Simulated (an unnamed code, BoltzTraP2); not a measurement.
## TiO2: band edges, effective masses and transport

Aim: where do the bands of TiO2 have their extrema, how heavy are electrons and holes, and what Seebeck coefficient follows?

Program: the unnamed code. Level of theory: DFT PBEsol, scalar-relativistic, plane waves, PAW. Results are calculated unless marked as measured.

**Measured values to reproduce.**

“Shallow Valence Band of Rutile GeO2 and P-type Doping” (2020, arxiv:2011.08928) quotes from earlier work for TiO2, rutile (literature value, 1.6 K): band gap (direct gap, E perpendicular to c) 3.03 eV [Literature value quoted in a comparison table; low-temperature optical edge, probably …].

## (1) Starting point

Symmetry: P4_2/mnm, No. 136, tetragonal system. Conventional cell: a = 4.592 Å, b = 4.592 Å, c = 2.957 Å, α = 90.00°, β = 90.00°, γ = 90.00°. Nearest to Ti lie 6 O at 1.95 to 1.98 Å. Nearest to O lie 3 Ti at 1.95 to 1.98 Å. Farther neighbours and most contacts between anions are not listed.

## (2) A first look on a coarse mesh

A cheap first run: it tells metal from semiconductor and sets the mesh and the occupations of what follows.

input.yaml

```yaml
crystal:
  lattice:
    - [4.5922, 0.0, 0.0]
    - [0.0, 4.5922, 0.0]
    - [0.0, 0.0, 2.9574]
  atoms:
    - { symbol: Ti, position: [0.0, 0.0, 0.0] }
    - { symbol: Ti, position: [0.5, 0.5, 0.5] }
    - { symbol: O, position: [0.30496, 0.30496, 0.0] }
    - { symbol: O, position: [0.19504, 0.80496, 0.5] }
    - { symbol: O, position: [0.69504, 0.69504, 0.0] }
    - { symbol: O, position: [0.80496, 0.19504, 0.5] }
kpoints:
  mp_grid: { grid: [4, 4, 6] }
hamiltonian:
  xc: pbesol
scf:
  occupations: { method: gaussian, width: 0.05 }
output:
  forces: true
  stress: true
  eigenvalues: true
```

Launch:

```console
$ dft run input.yaml --threads 4 --pin off --max-ram 16384MiB --backend cpu --events-out ev --progress --plain --runs-dir out
```

Numbers of over 12 decimals in the logs are rounded to 6 here.

What it wrote:

```text
Engine: dft, aarch64-unknown-linux-gnu
Pseudopotentials: kind: paw
Pseudopotential: Ti, paw, valence charge 12, recommended cutoff 420 eV (normal), Ti.paw
Pseudopotential: O, paw, valence charge 6, recommended cutoff 420 eV (normal), O.paw
Functional definition: PBEsol
  exchange = pbesol_x
  correlation = pbesol_c
Crystal: 6 atoms, lattice volume = 62.367 Å³
Basis set: ecut = 420 eV, 1217 PW (Γ), exchange–correlation on 64×64×40 points (8 copies of the dense FFT grid, shifted against one another)
Bands: 30, of which v1, the nominal top of the filled ones, is band 24 counted from 1 (23 counted from 0)
Symmetry: 16 space group operations
Space group: P42/mnm (ITA 136), of the structure as read, at distance tolerance 4.0e-5 Å
k-points: 24 of 96
Non-local potential: Ti, projectors of the file, l = 0: 3, l = 1: 2, l = 2: 3, l = 3: 1
Non-local potential: O, projectors of the file, l = 0: 2, l = 1: 2, l = 2: 1
PAW form: soft (Blöchl's): semilocal exchange-correlation on the pseudo side does not see the compensation charge
PAW frozen core: Ti, regenerated for the run's functional, and the local potential with it (the file was generated under x = pbe(κ = 0.804, μ = 0.219515), c = pbe(β = 0.066725))
PAW frozen core: O, regenerated for the run's functional, and the local potential with it (the file was generated under x = pbe(κ = 0.804, μ = 0.219515), c = pbe(β = 0.066725))
PAW one-centre angular grid: Ti, 590 points (default); XC on 64 Gauss nodes
PAW one-centre angular grid: O, 110 points (default); XC on 64 Gauss nodes
Initial density: superposition of atomic densities (neutral atoms: chi_scale 0, normalization atom), corrected by the library's trained network
Initial wavefunctions: pseudopotential atomic-orbital guess
Functional: x = pbesol(κ = 0.804, μ = 0.123457), c = pbesol(β = 0.046)
SCF iter   1: F=—  HF=-7199.645001 eV  |F-HF|=—  |Δ(HF+E_count)|=         —  Δρ=1.93e-2  dr2=1.97e-1  ethr=1.77e-3  ⟨swp⟩=4.9  Hψ=2883  notcnv=0
preconditioner: auto → Resta (q_TF=auto, 2.612 Å⁻¹)  ε∞=9.1  [insulator: Δε(μ)=1.677 eV  Ē_g=9.320 eV  σ=0.050 eV  W_gap=1.00  n_scr=18 (ndim 8)  ℏωp=26.6 eV  f_vac=0.017  D(μ)=0.00/eV (n_scr^D=0)  ε∞_Penn≈9.1]
SCF iter   2: F=—  HF=-7199.611558 eV  |F-HF|=—  |Δ(HF+E_count)|=   3.34e-2  Δρ=8.99e-3  dr2=4.57e-2  ethr=4.11e-4  ⟨swp⟩=2.1  Hψ=1291  notcnv=0  defer=37
SCF iter   3: F=—  HF=-7199.603509 eV  |F-HF|=—  |Δ(HF+E_count)|=   8.05e-3  Δρ=2.61e-3  dr2=3.45e-3  ethr=9.52e-5  ⟨swp⟩=2.0  Hψ=1073  notcnv=0  defer=37
SCF iter   4: F=—  HF=-7199.602887 eV  |F-HF|=—  |Δ(HF+E_count)|=   6.22e-4  Δρ=6.53e-4  dr2=1.93e-4  ethr=7.18e-6  ⟨swp⟩=2.0  Hψ=1315  notcnv=0  defer=37
SCF iter   5: F=—  HF=-7199.602931 eV  |F-HF|=—  |Δ(HF+E_count)|=   4.36e-5  Δρ=1.17e-4  dr2=9.63e-6  ethr=4.01e-7  ⟨swp⟩=2.8  Hψ=1086  notcnv=0  defer=37
SCF iter   6: F=—  HF=-7199.602791 eV  |F-HF|=—  |Δ(HF+E_count)|=   1.40e-4  Δρ=4.61e-5  dr2=1.11e-6  ethr=2.01e-8  ⟨swp⟩=2.0  Hψ=1225  notcnv=0  defer=37
SCF iter   7: F=-7199.602792 eV  HF=-7199.602792 eV  |F-HF|=1.74e-8  |Δ(HF+E_count)|=   1.64e-7  Δρ=6.83e-6  dr2=3.34e-8  ethr=2.08e-10  ⟨swp⟩=6.5  Hψ=3160  notcnv=0
SCF 1 converged in 7 iterations: F = -7199.602792 eV  dr2 = 3.34e-8
  greatest PAW one-centre occupation: 0.999 electrons in one spin orbital (limit 2), on the Ti atom at site 1 (counted from 0), in its partial waves of l = 0
SCF converged after 7 iterations
Free energy (F): -7199.602792 eV
Harris-Foulkes:  -7199.602792 eV  (|F-HF|=1.74e-8)
Internal energy: -7199.602792 eV  (E = F + TS)
E sigma→0 (E₀):  -7199.602792 eV
Fermi energy:    9.961972 eV
--- Per-component energies (eV) ---
  E_band       = -393.274619
  E_kinetic    = 1243.220616
  E_local      = -3079.380223  (includes V_loc(G=0)·N_el)
  E_nonlocal   = 200.094571
  E_hartree    = 1168.472123
  E_xc         = -486.823424
  E_vxc        = -619.690901  (∫ρ·V_xc dr)
  E_paw        = -2648.521580  (= ΣΔE_a)
  E_vpaw       = -474.475497  (= ΣTr[D̂ρ^β])
  E_aug_tail   = 0.010031  (compensation charges beyond the density's cutoff)
  E_ewald      = -3597.094824
  E_core_change = 0.419920  (= ΣΔE_core)
  E_smearing   = -0.000000  (= −TS)
  E_closure    = 0.000000  (closes the sum)
  Σ components = -7199.602792   (vs F -7199.602792, Δ=0.00e0)
--- Forces (eV/Å), atoms counted from 1 ---
  atom   1  Ti     0.00000000    -0.00000000     0.00000000
  atom   2  Ti     0.00000000     0.00000000     0.00000000
  atom   3  O     -0.02217725    -0.02217725     0.00000000
  atom   4  O      0.02217725    -0.02217725     0.00000000
  atom   5  O      0.02217725     0.02217725     0.00000000
  atom   6  O     -0.02217725     0.02217725     0.00000000
  max |Σ_I F_I| component: 1.04e-17 eV/Å
--- Stress (GPa, compression-positive) ---
       -1.029693       0.000000       0.000000
        0.000000      -1.029693       0.000000
        0.000000       0.000000      -3.016044
  P = ⅓ Tr σ = -1.6918 GPa (-16.918 kbar)
--- Band table (eV; the first three rows and the last of 24) ---
  k-point 0: bands = [... 20 lower, 8.3320, 8.5876, 8.5876, 9.0308, 10.8932, 11.1890, 11.4393, 11.5279, ... 2 higher]
  k-point 1: bands = [... 20 lower, 7.3210, 8.0568, 8.0568, 8.8679, 11.2858, 11.4180, 11.4713, 11.8677, ... 2 higher]
  k-point 2: bands = [... 20 lower, 6.9834, 7.4488, 7.4488, 8.0279, 11.3787, 11.7537, 12.1834, 12.4615, ... 2 higher]
  k-point 23: bands = [... 20 lower, 7.7356, 7.7356, 8.3559, 8.3559, 11.6203, 11.6203, 12.2498, 12.2498, ... 2 higher]
```

Wall time 1.3 s (4 threads of Arm Neoverse V1, shared host); peak memory 0.36 GiB; 3.2 s of CPU time.

The column dr2 measures how far the density is from self-consistency, as an energy; F and HF (Harris–Foulkes) agree once it is small.

A gap read on the k-mesh alone can miss the band edges.

Numbers from this step:

```
free energy                         : -7199.6028 eV
pressure                            : -1.692 GPa
energy per atom                     : -1199.9338 eV
volume per atom                     : 10.39 Å³
VBM k                               : 0, 0, 0
CBM k                               : 0, 0, 0
gap on the ground-state mesh        : 1.862 eV
direct gap on the ground-state mesh : 1.862 eV
```

The cell starts stretched (-1.7 GPa), and the mesh shows a gap of 1.86 eV.

## (3) The cell as tabulated

The cell keeps its given size, so that the results do not carry the functional's error in volume. The ions relax in it.

input.yaml, the sections that differ from step 2:

```yaml
kpoints:
  mp_grid: { grid: [6, 6, 10] }
scf:
  occupations: { method: gaussian, width: 0.02 }
output:
  forces: true
  stress: true
  eigenvalues: true
  populations: true
relax:
  adjacent_minimum: "off"
  f_tol: 0.001
  max_steps: 60
# crystal, hamiltonian: as in step 2
```

What it wrote:

```text
Warning: output.stress: scf.convergence.dr2_threshold = 1e-9 eV (the default of a walk held to its f_tol) is looser than the 6e-10 eV advised for a printed stress (1e-10 eV for each atom of the cell: 6). What an SCF threshold leaves in a stress goes as its square root, and in the free energy as the threshold itself, and one threshold admits the most on a small cell: [figures from the program's tests cut] Every solve  [...]
[...]
Crystal: 6 atoms, lattice volume = 62.367 Å³
Basis set: ecut = 420 eV, 1217 PW (Γ), exchange–correlation on 64×64×40 points (8 copies of the dense FFT grid, shifted against one another)
Bands: 30, of which v1, the nominal top of the filled ones, is band 24 counted from 1 (23 counted from 0)
Symmetry: 16 space group operations
[...]
k-points: 60 of 360
[...]
SCF iter   1: F=—  HF=-7199.645755 eV  |F-HF|=—  |Δ(HF+E_count)|=         —  Δρ=1.94e-2  dr2=1.99e-1  ethr=1.77e-3  ⟨swp⟩=5.8  Hψ=7401  notcnv=0
[...]
SCF iter   7: F=-7199.603276 eV  HF=-7199.603275 eV  |F-HF|=1.75e-8  |Δ(HF+E_count)|=   1.74e-7  Δρ=6.74e-6  dr2=3.33e-8  ethr=2.08e-10  ⟨swp⟩=6.5  Hψ=7863  notcnv=0
SCF 1 converged in 7 iterations: F = -7199.603276 eV  dr2 = 3.33e-8
[...]
relax step   1: F+E_penalty+E_count = -7199.60327550 eV  Δ(F+E_penalty+E_count) = +0.000e0 eV  max|allowed force component| = 2.230e-2 eV/Å  Δτ_max = 0.0000 Å  (7 SCF iters, dr2 threshold 1.00e-7 eV, accepted)
[...]
iter 1 solved again at ethr=1.07e-8 eV; its pass at ethr=3.10e-3 eV (dr2=5.14e-6 eV) is discarded
[...]
SCF iter   4: F=-7199.603340 eV  HF=-7199.603340 eV  |F-HF|=9.49e-10  |Δ(HF+E_count)|=   1.01e-7  Δρ=7.58e-6  dr2=2.49e-8  ethr=6.48e-11  ⟨swp⟩=5.0  Hψ=7675  notcnv=0
SCF 2 converged in 4 iterations: F = -7199.603340 eV  dr2 = 2.49e-8
relax step   2: F+E_penalty+E_count = -7199.60333986 eV  Δ(F+E_penalty+E_count) = -6.436e-5 eV  max|allowed force component| = 1.319e-2 eV/Å  Δτ_max = 0.0006 Å  (4 SCF iters, dr2 threshold 3.11e-8 eV, accepted)
SCF iter   1: F=—  HF=-7199.603520 eV  |F-HF|=—  |Δ(HF+E_count)|=         —  Δρ=1.32e-4  dr2=1.04e-5  ethr=2.27e-7  ⟨swp⟩=2.0  Hψ=3618  notcnv=0
[...]
SCF iter   5: F=-7199.603375 eV  HF=-7199.603375 eV  |F-HF|=7.97e-10  |Δ(HF+E_count)|=   2.72e-9  Δρ=2.63e-6  dr2=5.41e-9  ethr=2.26e-11  ⟨swp⟩=6.0  Hψ=6626  notcnv=0
SCF 3 converged in 5 iterations: F = -7199.603375 eV  dr2 = 5.41e-9
relax step   3: F+E_penalty+E_count = -7199.60337460 eV  Δ(F+E_penalty+E_count) = -3.474e-5 eV  max|allowed force component| = 7.447e-5 eV/Å  Δτ_max = 0.0009 Å  (5 SCF iters, dr2 threshold 1.09e-8 eV, accepted)
[...]
SCF iter   4: F=-7199.603375 eV  HF=-7199.603375 eV  |F-HF|=3.42e-10  |Δ(HF+E_count)|=  1.73e-10  Δρ=1.34e-6  dr2=6.06e-10  ethr=2.08e-12  ⟨swp⟩=2.9  Hψ=6401  notcnv=0
SCF 4 converged in 4 iterations: F = -7199.603375 eV  dr2 = 6.06e-10
relax step   4: F+E_penalty+E_count = -7199.60337460 eV  Δ(F+E_penalty+E_count) = -2.447e-10 eV  max|allowed force component| = 5.686e-5 eV/Å  Δτ_max = 0.0000 Å  (4 SCF iters, accepted)
SCF converged after 4 iterations
Free energy (F): -7199.603375 eV
[...]
Internal energy: -7199.603375 eV  (E = F + TS)
E sigma→0 (E₀):  -7199.603375 eV
Fermi energy:    9.962122 eV
[...]
--- Forces (eV/Å), atoms counted from 1 ---
  atom   1  Ti     0.00000000    -0.00000000     0.00000000
  atom   2  Ti     0.00000000     0.00000000     0.00000000
  atom   3  O     -0.00005686    -0.00005686     0.00000000
  atom   4  O      0.00005686    -0.00005686     0.00000000
  atom   5  O      0.00005686     0.00005686     0.00000000
  atom   6  O     -0.00005686     0.00005686     0.00000000
  max |Σ_I F_I| component: 2.17e-19 eV/Å
--- Stress (GPa, compression-positive) ---
       -1.100602       0.000000       0.000000
        0.000000      -1.100602       0.000000
        0.000000       0.000000      -3.139031
  P = ⅓ Tr σ = -1.7801 GPa (-17.801 kbar)
--- Band table (eV; the first three rows and the last of 60) ---
  k-point 0: bands = [... 20 lower, 8.3323, 8.5866, 8.5866, 9.0352, 10.8890, 11.1785, 11.4344, 11.5267, ... 2 higher]
  k-point 1: bands = [... 20 lower, 7.8993, 8.3793, 8.3793, 8.9869, 11.1495, 11.2813, 11.3645, 11.6612, ... 2 higher]
  k-point 2: bands = [... 20 lower, 7.0648, 7.8580, 7.8580, 8.7695, 11.2570, 11.4761, 11.6313, 11.9854, ... 2 higher]
  k-point 59: bands = [... 20 lower, 7.7331, 7.7331, 8.3592, 8.3592, 11.6239, 11.6239, 12.2459, 12.2459, ... 2 higher]
--- Relaxed structure (4 steps of the walk, 4 accepted, 0 SCFs on fresh bases) ---
  F+E_penalty+E_count = -7199.60337460 eV   max|allowed force component| = 5.686e-5 eV/Å
  atoms:
    - { symbol: Ti, position: [0, 0, 0.0] }
    - { symbol: Ti, position: [0.5, 0.5, 0.5] }
    - { symbol: O, position: [0.304718, 0.304718, 0.0] }
    - { symbol: O, position: [0.195282, 0.804718, 0.5] }
    - { symbol: O, position: [0.695282, 0.695282, 0.0] }
    - { symbol: O, position: [0.804718, 0.195282, 0.5] }
--- Löwdin populations: 6 sites ---
  site symbol       q [e]
     0     Ti     10.6574
     1     Ti     10.6574
     2      O      6.6299
     3      O      6.6299
     4      O      6.6299
     5      O      6.6299
  spilling = 0.003451 (of n_electrons = 48.000000)
```

Wall time 5.7 s (4 threads); peak memory 0.42 GiB.

No atom moved by 0.005 Å in the relaxation.

This step gave:

```
free energy                         : -7199.6034 eV
pressure                            : -1.780 GPa
energy per atom                     : -1199.9339 eV
gap on the ground-state mesh        : 1.854 eV
direct gap on the ground-state mesh : 1.854 eV
```

## (4) Bands over the whole zone

A mesh of 12×12×16 points at fixed density shows where the extrema lie and feeds the interpolation.

input.yaml

```yaml
crystal:
  lattice:
    - [4.5922, 0.0, 0.0]
    - [0.0, 4.5922, 0.0]
    - [0.0, 0.0, 2.9574]
  atoms:
    - { symbol: Ti, position: [0.0, 0.0, 0.0] }
    - { symbol: Ti, position: [0.5, 0.5, 0.5] }
    - { symbol: O, position: [0.304718108, 0.304718108, 0.0] }
    - { symbol: O, position: [0.195281892, 0.804718108, 0.5] }
    - { symbol: O, position: [0.695281892, 0.695281892, 0.0] }
    - { symbol: O, position: [0.804718108, 0.195281892, 0.5] }
kpoints:
  mp_grid: { grid: [6, 6, 10] }
  band_path:
    path:
      - [[0.0, 0.0, 0.0], [0.0, 0.5, 0.0], [0.5, 0.5, 0.0], [0.0, 0.0, 0.0], [0.0, 0.0, 0.5], [0.0, 0.5, 0.5], [0.5, 0.5, 0.5], [0.0, 0.0, 0.5]]
      - [[0.0, 0.5, 0.0], [0.0, 0.5, 0.5]]
      - [[0.5, 0.5, 0.0], [0.5, 0.5, 0.5]]
    npoints: 8
hamiltonian:
  xc: pbesol
scf:
  occupations: { method: gaussian, width: 0.01 }
  n_extra_bands: 12
output:
  eigenvalues: true
  boltztrap: { nscf_kmesh: [12, 12, 16] }
checkpoint:
  read: start.run
  write: ck
  compress: false
  write_wavefunctions: false
  write_every: 100000
```

What it wrote:

```text
Warning: checkpoint.read: basis.xc_grid differs: saved 2, current 1 (points along each axis for each point of the dense box; where the key is left out runs that use forces, runs that use the stress, dielectric runs by a finite field, finite-displacement phonons, runs of phonons.displacement_patterns under a GGA or a meta-GGA, phonons by method: dfpt, dielectric runs by the response, runs on support functions, runs on [...]
[...]
Crystal: 6 atoms, lattice volume = 62.367 Å³
Basis set: ecut = 420 eV, 1217 PW (Γ)
Bands: 36, of which v1, the nominal top of the filled ones, is band 24 counted from 1 (23 counted from 0)
Symmetry: 16 space group operations
[...]
k-points: 60 of 360
[...]
SCF iter   1: F=—  HF=-7199.603393 eV  |F-HF|=—  |Δ(HF+E_count)|=         —  Δρ=1.71e-6  dr2=8.68e-10  ethr=4.77e-8  ⟨swp⟩=3.9  Hψ=13679  notcnv=0
eigensolver tolerance schedule: the retry pair's looser diagonalisation over-reported the residual by 26363.32 of it (diagonalisation noise at 0.68 of the residual, at the tolerance the schedule requests for it); recorded, not acted on — ethr = c·dr2/N_el stays at c = 1.0e-1
[...]
SCF iter   2: F=-7199.603392 eV  HF=-7199.603392 eV  |F-HF|=1.99e-10  |Δ(HF+E_count)|=   9.20e-7  Δρ=1.02e-6  dr2=4.00e-10  ethr=1.81e-12  ⟨swp⟩=5.3  Hψ=6226  notcnv=0
SCF 1 converged in 2 iterations: F = -7199.603392 eV  dr2 = 4.00e-10
[...]
NSCF: frozen V_eff on 75 k-points
[...]
SCF converged after 2 iterations
Free energy (F): -7199.603392 eV
[...]
Internal energy: -7199.603392 eV  (E = F + TS)
E sigma→0 (E₀):  -7199.603392 eV
Fermi energy:    9.962126 eV
[...]
--- Band table (eV; the first three rows and the last of 60) ---
  k-point 0: bands = [... 20 lower, 8.3323, 8.5865, 8.5865, 9.0352, 10.8891, 11.1785, 11.4344, 11.5267, ... 8 higher]
  k-point 1: bands = [... 20 lower, 7.8993, 8.3793, 8.3793, 8.9869, 11.1495, 11.2813, 11.3645, 11.6612, ... 8 higher]
  k-point 2: bands = [... 20 lower, 7.0648, 7.8580, 7.8580, 8.7695, 11.2571, 11.4762, 11.6313, 11.9854, ... 8 higher]
  k-point 59: bands = [... 20 lower, 7.7331, 7.7331, 8.3592, 8.3592, 11.6239, 11.6239, 12.2459, 12.2459, ... 8 higher]
```

Wall time 6.7 s (4 threads); peak memory 0.5 GiB.

The electronic bands at the labelled points (eV, zero at the Fermi level of the run; v1 is the highest filled band, c1 the lowest empty one):

| point | v4 | v3 | v2 | v1 | c1 | c2 | c3 | c4 |
| --- | --- | --- | --- | --- | --- | --- | --- | --- |
| Γ | -1.63 | -1.38 | -1.38 | -0.93 | 0.93 | 1.22 | 1.47 | 1.56 |
| halfway | -2.38 | -2.00 | -1.76 | -1.16 | 1.23 | 1.55 | 1.79 | 1.87 |
| X | -2.59 | -2.59 | -1.69 | -1.69 | 1.60 | 1.60 | 2.10 | 2.10 |
| halfway | -2.42 | -2.42 | -2.04 | -2.04 | 1.33 | 1.33 | 1.84 | 1.84 |
| M | -2.24 | -2.24 | -2.00 | -2.00 | 0.97 | 0.97 | 1.59 | 1.59 |
| halfway | -2.70 | -2.07 | -2.06 | -1.34 | 1.00 | 1.57 | 1.64 | 2.10 |
| Γ | -1.63 | -1.38 | -1.38 | -0.93 | 0.93 | 1.22 | 1.47 | 1.56 |
| halfway | -2.72 | -2.43 | -2.43 | -1.41 | 1.29 | 1.61 | 1.90 | 2.21 |
| Z | -3.35 | -3.35 | -2.37 | -2.37 | 2.05 | 2.05 | 2.24 | 2.24 |
| halfway | -2.74 | -2.74 | -2.57 | -2.57 | 1.52 | 1.52 | 2.26 | 2.26 |
| R | -3.00 | -3.00 | -1.98 | -1.98 | 0.96 | 0.96 | 2.27 | 2.27 |
| halfway | -2.48 | -2.48 | -1.81 | -1.81 | 1.23 | 1.23 | 2.28 | 2.28 |
| A | -2.23 | -2.23 | -1.60 | -1.60 | 1.66 | 1.66 | 2.28 | 2.28 |
| halfway | -2.81 | -2.50 | -2.33 | -2.14 | 1.16 | 1.85 | 2.25 | 2.27 |
| Z | -3.35 | -3.35 | -2.37 | -2.37 | 2.05 | 2.05 | 2.24 | 2.24 |
| jump to X | -2.59 | -2.59 | -1.69 | -1.69 | 1.60 | 1.60 | 2.10 | 2.10 |
| halfway | -2.92 | -2.92 | -1.79 | -1.79 | 1.62 | 1.62 | 2.27 | 2.27 |
| R | -3.00 | -3.00 | -1.98 | -1.98 | 0.96 | 0.96 | 2.27 | 2.27 |
| jump to M | -2.24 | -2.24 | -2.00 | -2.00 | 0.97 | 0.97 | 1.59 | 1.59 |
| halfway | -2.75 | -2.75 | -2.29 | -2.29 | 1.75 | 1.75 | 1.94 | 1.94 |
| A | -2.23 | -2.23 | -1.60 | -1.60 | 1.66 | 1.66 | 2.28 | 2.28 |

The path shows a direct gap of 1.85 eV (valence top at Γ, conduction bottom at Γ).

(Continued in part 2 of 3.)

[Launcher and loader lines and one remark on files are left out of these logs.]

[Logs are printed without paths, hosts, clocks, repeated set-up lines and the standing remarks that a program may print on its own settings, such as how far it seeks lower states.]

[Hosts, paths, dates, database ids (printed as entryN), source tags and the programs' standing remarks are cut or masked in the printed files.]
